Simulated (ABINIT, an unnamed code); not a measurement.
# AlN (P6_3mc): response to strain, field and displacements, part 4 of 4

Aim: elastic and dielectric response of AlN (P6_3mc).

ABINIT 10.8.3; DFT LDA, scalar-relativistic, plane waves, PseudoDojo norm-conserving pseudopotentials.

So far. Step 6 (Zone-centre response): The acoustic modes at Γ come out as far as 0.3 cm⁻¹ from zero, where they should vanish, a small numerical error; the Born charges miss their sum rule by 0.0013 e, which is good. Step 7 (Zone-centre analysis): The rule moves no optical mode by more than 0.1 cm⁻¹.

The database entry behind the starting cell differs from later determinations by our own check (inner coordinate u about 0.002 short), so it need not match the best structure at ambient conditions.

## Step 9: Finite strains in the unnamed code

Finite strains of the cell give the same constants by another road.

This step: DFT LDA, scalar-relativistic, plane waves, PseudoDojo norm-conserving pseudopotentials (unnamed code).

input.yaml

```yaml
crystal:
  lattice:
    - [3.0911089184, 0.0, 0.0]
    - [-1.5455544592, 2.6769788492, 0.0]
    - [0.0, 0.0, 4.9507642041]
  atoms:
    - { symbol: Al, position: [0.3333333333, 0.6666666667, -0.0008925297] }
    - { symbol: Al, position: [0.6666666667, 0.3333333333, 0.4991074703] }
    - { symbol: "N", position: [0.3333333333, 0.6666666667, 0.3808925297] }
    - { symbol: "N", position: [0.6666666667, 0.3333333333, 0.8808925297] }
kpoints:
  mp_grid: { grid: [9, 9, 4] }
hamiltonian:
  xc: lda
  pseudopotentials: { kind: nc, accuracy: standard }
scf:
  occupations: { method: fixed }
output:
  forces: true
  stress: true
  eigenvalues: true
basis:
  ecutwfc: 1387.781
elastic:
  mode: relaxed_ion
```

Started as:

```
$ dft run input.yaml --threads 8 --pin off --max-ram 16384MiB --backend cpu --events-out ev --progress --plain --runs-dir out
```

Numbers of over 12 decimals in the logs are rounded to 6 here.

Log:

```text
Engine: dft, x86_64-unknown-linux-gnu
Pseudopotentials: kind: nc
Pseudopotential: Al, nc, valence charge 3, recommended cutoff 598.650497 eV (normal), Al.nc.paw (PseudoDojo's, or run here from an input of PseudoDojo's; its table is named by hamiltonian.pseudopotentials.accuracy)
Pseudopotential: N, nc, valence charge 5, recommended cutoff 1142.878222 eV (normal), N.nc.paw (PseudoDojo's, or run here from an input of PseudoDojo's; its table is named by hamiltonian.pseudopotentials.accuracy)
Functional definition: SPW92
  exchange = slater_x
  correlation = pw_c
Crystal: 4 atoms, lattice volume = 40.967 Å³
Basis set: ecut = 1387.781 eV, 4771 PW (Γ)
Bands: 12, of which v1, the nominal top of the filled ones, is band 8 counted from 1 (7 counted from 0)
Symmetry: 12 space group operations
Space group: P63mc (ITA 186), of the structure as read, at distance tolerance 3.4e-5 Å
k-points: 36 of 324 (time reversal used)
Non-local potential: Al, projectors of the file, l = 0: 2, l = 1: 2, l = 2: 2
Non-local potential: N, projectors of the file, l = 0: 2, l = 1: 2
Initial density: superposition of atomic densities (chi_scale 0.1, normalization cell, long waves kept (reshape's long-wave potential 0.00 eV rms))
Initial wavefunctions: pseudopotential atomic-orbital guess
Functional: x = slater, c = lda
SCF iter   1: F=—  HF=-702.167474 eV  |F-HF|=—  |Δ(HF+E_count)|=         —  Δρ=1.48e-1  dr2=1.04e1  ethr=3.10e-3  ⟨swp⟩=5.1  Hψ=2481  notcnv=0  defer=71
preconditioner: auto → none  [insulator: Δε(μ)=5.850 eV  Ē_g=14.429 eV  n_scr=2 (ndim 8)  ℏωp=23.2 eV  f_vac=0.000  ε∞_Penn≈3.6]
SCF iter   2: F=—  HF=-699.415543 eV  |F-HF|=—  |Δ(HF+E_count)|=    2.75e0  Δρ=7.60e-2  dr2=1.41e0  ethr=3.10e-3  ⟨swp⟩=4.8  Hψ=1535  notcnv=0  defer=70
SCF iter   3: F=—  HF=-699.012763 eV  |F-HF|=—  |Δ(HF+E_count)|=   4.03e-1  Δρ=2.14e-2  dr2=9.45e-2  ethr=3.10e-3  ⟨swp⟩=2.4  Hψ=1042  notcnv=0  defer=70
SCF iter   4: F=—  HF=-698.990033 eV  |F-HF|=—  |Δ(HF+E_count)|=   2.27e-2  Δρ=1.36e-3  dr2=2.40e-4  ethr=5.91e-4  ⟨swp⟩=2.0  Hψ=508  notcnv=0  defer=72
SCF iter   5: F=—  HF=-698.989922 eV  |F-HF|=—  |Δ(HF+E_count)|=   1.12e-4  Δρ=1.63e-4  dr2=4.97e-6  ethr=1.50e-6  ⟨swp⟩=2.0  Hψ=731  notcnv=0  defer=72
SCF iter   6: F=—  HF=-698.989919 eV  |F-HF|=—  |Δ(HF+E_count)|=   2.39e-6  Δρ=1.49e-5  dr2=3.85e-8  ethr=3.10e-8  ⟨swp⟩=2.2  Hψ=639  notcnv=0  defer=35
SCF iter   7: F=—  HF=-698.989948 eV  |F-HF|=—  |Δ(HF+E_count)|=   2.87e-5  Δρ=1.51e-6  dr2=5.98e-10  ethr=2.40e-10  ⟨swp⟩=2.5  Hψ=709  notcnv=0  defer=2
SCF iter   8: F=—  HF=-698.989948 eV  |F-HF|=—  |Δ(HF+E_count)|=  1.76e-10  Δρ=2.36e-7  dr2=8.57e-12  ethr=3.74e-12  ⟨swp⟩=2.1  Hψ=705  notcnv=0  defer=2
SCF iter   9: F=—  HF=-698.989948 eV  |F-HF|=—  |Δ(HF+E_count)|=  1.93e-12  Δρ=3.48e-8  dr2=1.44e-13  ethr=5.36e-14 (applied; sched 1.00e-12)  ⟨swp⟩=2.6  Hψ=717  notcnv=0  defer=2
SCF iter  10: F=-698.989948 eV  HF=-698.989948 eV  |F-HF|=2.27e-13  |Δ(HF+E_count)|=  2.27e-13  Δρ=1.44e-9  dr2=2.59e-16  ethr=1.00e-12  ⟨swp⟩=6.4  Hψ=2494  notcnv=0
SCF 1 converged in 10 iterations: F = -698.989948 eV  dr2 = 2.59e-16
relax step   1: F+E_penalty+E_count = -698.98994795 eV  Δ(F+E_penalty+E_count) = +0.000e0 eV  max|allowed force component| = 1.671e-4 eV/Å  Δτ_max = 0.0000 Å  (10 SCF iters, accepted)
Initial density: handed on by an earlier stage of this run
Initial wavefunctions: pseudopotential atomic-orbital guess (no wavefunctions were taken with the density)
iter 1 solved again at ethr=3.78e-8 eV; its pass at ethr=3.10e-3 eV (dr2=6.05e-6 eV) is discarded
SCF iter   1: F=—  HF=-698.989921 eV  |F-HF|=—  |Δ(HF+E_count)|=         —  Δρ=3.09e-6  dr2=3.08e-9  ethr=3.78e-8  ⟨swp⟩=3.5  Hψ=3886  notcnv=0  defer=72
preconditioner: auto → none  [insulator: Δε(μ)=4.412 eV  Ē_g=13.138 eV  n_scr=2 (ndim 8)  ℏωp=23.2 eV  f_vac=0.000  ε∞_Penn≈4.1]
SCF iter   2: F=—  HF=-698.989948 eV  |F-HF|=—  |Δ(HF+E_count)|=   2.66e-5  Δρ=9.81e-7  dr2=2.72e-10  ethr=1.93e-11  ⟨swp⟩=2.9  Hψ=869  notcnv=0  defer=65
SCF iter   3: F=—  HF=-698.989948 eV  |F-HF|=—  |Δ(HF+E_count)|=  7.57e-11  Δρ=5.23e-7  dr2=8.35e-11  ethr=1.70e-12  ⟨swp⟩=2.0  Hψ=696  notcnv=0  defer=65
SCF iter   4: F=—  HF=-698.989948 eV  |F-HF|=—  |Δ(HF+E_count)|=  2.39e-11  Δρ=1.62e-7  dr2=1.45e-12  ethr=5.22e-13 (applied; sched 1.00e-12)  ⟨swp⟩=2.1  Hψ=663  notcnv=0  defer=65
SCF iter   5: F=—  HF=-698.989948 eV  |F-HF|=—  |Δ(HF+E_count)|=  2.27e-13  Δρ=2.84e-8  dr2=2.57e-13  ethr=9.06e-15 (applied; sched 1.00e-12)  ⟨swp⟩=2.1  Hψ=707  notcnv=0  defer=65
SCF iter   6: F=-698.989948 eV  HF=-698.989948 eV  |F-HF|=3.41e-13  |Δ(HF+E_count)|=  1.14e-13  Δρ=8.93e-9  dr2=2.29e-14  ethr=1.00e-12  ⟨swp⟩=4.0  Hψ=1438  notcnv=0
SCF 2 converged in 6 iterations: F = -698.989948 eV  dr2 = 2.29e-14
relax step   2: F+E_penalty+E_count = -698.98994795 eV  Δ(F+E_penalty+E_count) = -9.640e-10 eV  max|allowed force component| = 1.244e-4 eV/Å  Δτ_max = 0.0000 Å  (6 SCF iters, accepted)
Initial wavefunctions: those handed on with the density
iter 1 solved again at ethr=1.46e-12 eV; its pass at ethr=3.10e-3 eV (dr2=2.33e-10 eV) is discarded
SCF iter   1: F=—  HF=-698.989948 eV  |F-HF|=—  |Δ(HF+E_count)|=         —  Δρ=1.13e-6  dr2=4.81e-10  ethr=1.46e-12  ⟨swp⟩=3.0  Hψ=2803  notcnv=0  defer=36
SCF iter   2: F=—  HF=-698.989948 eV  |F-HF|=—  |Δ(HF+E_count)|=  2.07e-10  Δρ=3.40e-7  dr2=3.45e-11  ethr=1.46e-12  ⟨swp⟩=2.5  Hψ=676  notcnv=0  defer=36
SCF iter   3: F=—  HF=-698.989948 eV  |F-HF|=—  |Δ(HF+E_count)|=  1.28e-11  Δρ=7.67e-8  dr2=8.96e-13  ethr=2.15e-13 (applied; sched 1.00e-12)  ⟨swp⟩=2.7  Hψ=682  notcnv=0  defer=36
SCF iter   4: F=—  HF=-698.989948 eV  |F-HF|=—  |Δ(HF+E_count)|=  2.27e-13  Δρ=2.67e-8  dr2=2.54e-13  ethr=1.00e-12  ⟨swp⟩=5.0  Hψ=1724  notcnv=0
SCF iter   5: F=-698.989948 eV  HF=-698.989948 eV  |F-HF|=4.55e-13  |Δ(HF+E_count)|=  1.14e-13  Δρ=4.61e-9  dr2=2.52e-15  ethr=1.00e-12  ⟨swp⟩=4.4  Hψ=1466  notcnv=0
SCF 3 converged in 5 iterations: F = -698.989948 eV  dr2 = 2.52e-15
relax step   3: F+E_penalty+E_count = -698.98994795 eV  Δ(F+E_penalty+E_count) = -1.197e-9 eV  max|allowed force component| = 7.101e-8 eV/Å  Δτ_max = 0.0000 Å  (5 SCF iters, accepted)
[... from here on, the SCF cycles and remarks between the steps are left out ...]
relax step   1: F+E_penalty+E_count = -698.99093806 eV  Δ(F+E_penalty+E_count) = +0.000e0 eV  max|allowed force component| = 4.340e-2 eV/Å  Δτ_max = 0.0000 Å  (8 SCF iters, accepted)
relax step   2: F+E_penalty+E_count = -698.99106237 eV  Δ(F+E_penalty+E_count) = -1.243e-4 eV  max|allowed force component| = 2.075e-2 eV/Å  Δτ_max = 0.0029 Å  (8 SCF iters, accepted)
[...]
relax step   1: F+E_penalty+E_count = -698.98967898 eV  Δ(F+E_penalty+E_count) = +0.000e0 eV  max|allowed force component| = 2.173e-2 eV/Å  Δτ_max = 0.0000 Å  (9 SCF iters, accepted)
relax step   2: F+E_penalty+E_count = -698.98970882 eV  Δ(F+E_penalty+E_count) = -2.984e-5 eV  max|allowed force component| = 9.642e-5 eV/Å  Δτ_max = 0.0007 Å  (8 SCF iters, accepted)
SCF iter   1: F=—  HF=-698.989709 eV  |F-HF|=—  |Δ(HF+E_count)|=         —  Δρ=7.77e-7  dr2=2.32e-10  ethr=1.60e-11  ⟨swp⟩=5.0  Hψ=6638  notcnv=0
SCF iter   2: F=—  HF=-698.989709 eV  |F-HF|=—  |Δ(HF+E_count)|=  1.05e-10  Δρ=2.33e-7  dr2=1.67e-11  ethr=1.45e-12  ⟨swp⟩=2.0  Hψ=2465  notcnv=0
SCF iter   3: F=—  HF=-698.989709 eV  |F-HF|=—  |Δ(HF+E_count)|=  5.00e-12  Δρ=8.32e-8  dr2=2.89e-12  ethr=1.05e-13 (applied; sched 1.00e-12)  ⟨swp⟩=2.2  Hψ=1727  notcnv=0
SCF iter   4: F=—  HF=-698.989709 eV  |F-HF|=—  |Δ(HF+E_count)|=  1.02e-12  Δρ=3.67e-8  dr2=2.72e-13  ethr=1.81e-14 (applied; sched 1.00e-12)  ⟨swp⟩=2.1  Hψ=1878  notcnv=0
SCF iter   5: F=-698.989709 eV  HF=-698.989709 eV  |F-HF|=5.68e-13  |Δ(HF+E_count)|=    0.00e0  Δρ=1.23e-8  dr2=6.33e-14  ethr=1.00e-12  ⟨swp⟩=5.0  Hψ=4254  notcnv=0
SCF 54 converged in 5 iterations: F = -698.989709 eV  dr2 = 6.33e-14
relax step   3: F+E_penalty+E_count = -698.98970882 eV  Δ(F+E_penalty+E_count) = -6.210e-10 eV  max|allowed force component| = 3.954e-6 eV/Å  Δτ_max = 0.0000 Å  (5 SCF iters, accepted)
iter 1 solved again at ethr=1.00e-12 eV; its pass at ethr=3.10e-3 eV (dr2=3.59e-12 eV) is discarded
SCF iter   1: F=—  HF=-698.989709 eV  |F-HF|=—  |Δ(HF+E_count)|=         —  Δρ=1.23e-8  dr2=6.31e-14  ethr=1.00e-12  ⟨swp⟩=2.1  Hψ=6850  notcnv=0
SCF iter   2: F=-698.989709 eV  HF=-698.989709 eV  |F-HF|=5.68e-13  |Δ(HF+E_count)|=  4.55e-13  Δρ=6.94e-9  dr2=1.76e-14  ethr=1.00e-12  ⟨swp⟩=5.0  Hψ=4298  notcnv=0
SCF 55 converged in 2 iterations: F = -698.989709 eV  dr2 = 1.76e-14
SCF converged after 9 iterations
Free energy (F): -698.989948 eV
Harris-Foulkes:  -698.989948 eV  (|F-HF|=5.68e-13)
Internal energy: -698.989948 eV  (E = F + TS)
E sigma→0 (E₀):  -698.989948 eV
Fermi energy:    7.032147 eV
--- Per-component energies (eV) ---
  E_band       = 28.510715
  E_kinetic    = 448.459015
  E_local      = -432.646747  (includes V_loc(G=0)·N_el)
  E_nonlocal   = -39.093639
  E_hartree    = 151.791410
  E_xc         = -231.829645
  E_vxc        = -251.790731  (∫ρ·V_xc dr)
  E_ewald      = -595.670342
  E_smearing   = -0.000000  (= −TS)
  E_closure    = 0.000000  (closes the sum)
  Σ components = -698.989948   (vs F -698.989948, Δ=0.00e0)
--- Forces (eV/Å), atoms counted from 1 ---
  atom   1  Al    -0.00000000    -0.00000000    -0.00000005
  atom   2  Al    -0.00000000     0.00000000    -0.00000005
  atom   3  N     -0.00000000     0.00000000     0.00000006
  atom   4  N      0.00000000    -0.00000000     0.00000006
  max |Σ_I F_I| component: 2.39e-8 eV/Å
--- Stress (GPa, compression-positive) ---
       -1.907678       0.000000       0.000000
        0.000000      -1.907678      -0.000000
        0.000000       0.000000      -1.907026
  P = ⅓ Tr σ = -1.9075 GPa (-19.075 kbar)
--- Band table (eV; the first three rows and the last of 36) ---
  k-point 0: bands = [... 4 lower, 6.1518, 6.8126, 6.8126, 7.0321, 11.4441, 13.7609, 17.6562, 18.1550]
  k-point 1: bands = [... 4 lower, 6.2438, 6.2438, 6.7110, 6.7110, 12.3695, 13.8945, 17.3147, 18.1264]
  k-point 2: bands = [... 4 lower, 6.4725, 6.4725, 6.4725, 6.4725, 13.6269, 13.6269, 17.3390, 17.3390]
  k-point 35: bands = [... 4 lower, 3.0560, 3.0560, 6.2211, 6.2211, 14.4048, 14.4048, 14.8704, 14.8704]
--- Elastic constants: 3 strain directions × 4 members + reference (group order 12) ---
  dense FFT box of the reference and of every strained cell: 40×40×64
  strains applied: 11, 33, 23; error gains: componentwise 1.00 (the most a stress slope's error grows in a printed constant), spectral 1.41 (1 for all six strains in a standard setting)
  reference relaxed by the batch: 3 steps; max|allowed force component| 1.67e-4 eV/Å at the deck's positions, 7.10e-8 at the last accepted step, 5.65e-8 by the solve of record
  largest displacement 6.5e-6 Å; the constants are those of the deck's cell at these positions:
  atoms:
    - { symbol: Al, position: [0.333333, 0.666667, -0.000891223] }
    - { symbol: Al, position: [0.666667, 0.333333, 0.499109] }
    - { symbol: N, position: [0.333333, 0.666667, 0.380891] }
    - { symbol: N, position: [0.666667, 0.333333, 0.880891] }
  C = ∂σ_k/∂η_j (tension-positive GPa; Voigt order 11 22 33 23 13 12):
       391.659    133.867    102.533      0.000      0.000     -0.000
       133.867    391.659    102.533      0.000      0.000      0.000
       102.534    102.534    368.400      0.000      0.000     -0.000
         0.000     -0.000      0.000    117.344      0.000      0.000
        -0.000     -0.000     -0.000      0.000    117.344      0.000
         0.000     -0.000      0.000      0.000      0.000    128.896
  reference stress σ⁰ (GPa):      1.908      1.908      1.907      0.000     -0.000     -0.000
  C* (energy form; C + prestress term) asymmetry max|C*_kj − C*_jk| = 5.153e-5 GPa — a small one proves nothing (zero by symmetry where the batch's group is 432, −43m or m−3m); a large one is finite-difference/SCF noise where every solve meets its electron count
  moduli (Voigt/Reuss/Hill, GPa): K = 203.29/202.51/202.90   G = 126.90/126.17/126.54   E = 314.28   ν = 0.242
  mechanically stable: yes (min eigenvalue of sym C = 117.34 GPa)
  strain η (Voigt 11):  stress-route row diagonal C_11 = 391.66 GPa, energy-path curvature d²(F+E_count+ΔE)/dδ²/Ω₀ = 391.65 GPa
    cells at ±δ against ±2δ: C11 391.66 and 391.68 GPa, apart by 0.00 % of the column's largest entry
         δ    σ_11 (GPa)             F (eV)   n_scf  n_hpsi   n_pw
    -4.000e-3       0.3262        -698.9910912       2    9245   4826   relax 5 steps, max|allowed force component| 1.38e-6 eV/Å
    -2.000e-3       1.1207        -698.9907220       2    9118   4842   relax 3 steps, max|allowed force component| 1.41e-6 eV/Å
     2.000e-3       2.6873        -698.9887720       2    9342   4858   relax 3 steps, max|allowed force component| 1.15e-5 eV/Å
     4.000e-3       3.4596        -698.9871994       2    9174   4862   relax 4 steps, max|allowed force component| 3.68e-5 eV/Å
  strain η (Voigt 33):  stress-route row diagonal C_33 = 368.40 GPa, energy-path curvature d²(F+E_count+ΔE)/dδ²/Ω₀ = 368.43 GPa
    cells at ±δ against ±2δ: C33 368.39 and 368.34 GPa, apart by 0.01 % of the column's largest entry
         δ    σ_33 (GPa)             F (eV)   n_scf  n_hpsi   n_pw
    -4.000e-3       0.4348        -698.9911446       2    4395   4842   relax 3 steps, max|allowed force component| 1.16e-5 eV/Å
    -2.000e-3       1.1706        -698.9907333       2    4388   4842   relax 2 steps, max|allowed force component| 2.35e-5 eV/Å
     2.000e-3       2.6441        -698.9887850       2    4478   4866   relax 3 steps, max|allowed force component| 2.54e-6 eV/Å
     4.000e-3       3.3815        -698.9872430       2    4391   4866   relax 3 steps, max|allowed force component| 7.95e-6 eV/Å
  strain η (Voigt 23):  stress-route row diagonal C_44 = 117.34 GPa, energy-path curvature d²(F+E_count+ΔE)/dδ²/Ω₀ = 116.39 GPa
    cells at ±δ against ±2δ: C44 117.34 and 117.34 GPa, apart by 0.00 % of the column's largest entry
         δ    σ_23 (GPa)             F (eV)   n_scf  n_hpsi   n_pw
    -4.000e-3      -0.4694        -698.9897088       2   11684   4846   relax 4 steps, max|allowed force component| 2.39e-5 eV/Å
    -2.000e-3      -0.2347        -698.9898880       2   11628   4844   relax 2 steps, max|allowed force component| 4.24e-5 eV/Å
     2.000e-3       0.2347        -698.9898880       2   11628   4844   relax 4 steps, max|allowed force component| 5.19e-6 eV/Å
     4.000e-3       0.4694        -698.9897088       2   11982   4846   relax 3 steps, max|allowed force component| 3.95e-6 eV/Å
```

Wall time 27 s (8 threads of AMD EPYC 9B45 (Zen 5), shared host); peak memory 0.68 GiB; 3.3 min of CPU time.

Numbers from this step:

* pressure: -1.907 GPa

The Voigt bulk modulus by finite strains is 203.3 GPa.

## Step 10: The two compared

The two runs side by side; ABINIT's constants with the pressure of -1.9 GPa added to the upper 3×3 block. Further quantities:

```
 quantity  ABINIT  unnamed
C11 (GPa)   391.6   391.7
C12 (GPa)   133.8   133.9
C13 (GPa)   102.5   102.5
C22 (GPa)   391.6   391.7
C23 (GPa)   102.5   102.5
C33 (GPa)   368.4   368.4
C44 (GPa)   117.4   117.3
C55 (GPa)   117.4   117.3
C66 (GPa)   128.9   128.9
```

## Step 11: What came out

```yaml
space_group_after_relaxation: P6_3mc
volume_per_atom: 10.2 Å³
highest_optical_zone_centre_mode_no_lo_to_term: 728.4 cm⁻¹
lowest_optical_zone_centre_mode: 241.5 cm⁻¹
highest_mode_moved_by_the_lo_to_term: 911.4 cm⁻¹
mean_high_frequency_dielectric_constant: 4.44
largest_born_charge_in_size_third_of_the_trace: 2.56 e
mean_static_dielectric_constant: 8.47
c11_c33_c44_c12_relaxed_ions: 391.6, 368.4, 117.4, 133.8 GPa
imaginary_optical_modes_at_the_zone_centre_no_q_mesh_in_this_session: none
```

**Reading.** AlN (P6_3mc) has a bulk modulus of 203.3 GPa (Voigt mean, relaxed ions). Its largest piezoelectric constant is 1.6 C/m² in size. At the LDA level the optical modes of AlN (P6_3mc) at the zone centre (no LO-TO term) run from 242 to 728 cm⁻¹. All results are for a cell held at 98 % of the database volume, where the pressure is -1.9 GPa. Along the directions run, the highest mode that the macroscopic field moves lies at 911 cm⁻¹. Lattice motion raises the mean dielectric constant from 4.437 to 8.471. Letting the ions relax under strain lowers the stiffness by up to 92 GPa. Strain response and finite strains agree within 0.0 % of the largest constant. The Born charge of Al is 2.563 e against a formal charge of +3, somewhat under it. These are harmonic frequencies at zero temperature: anharmonic shifts and linewidths and thermal expansion are left out. The elastic constants are slopes of stress against strain: the pressure of -1.9 GPa has been added to the upper 3×3 block of the tensor that anaddb prints.

[Host names and launcher messages were left out of these logs when they were recorded.]

[Logs are printed without paths, hosts, clocks, repeated set-up lines and the standing remarks that a program may print on its own settings, such as how far it seeks lower states.]

[Hosts, paths, dates, database ids (printed as entryN), source tags and the programs' standing remarks are cut or masked in the printed files.]
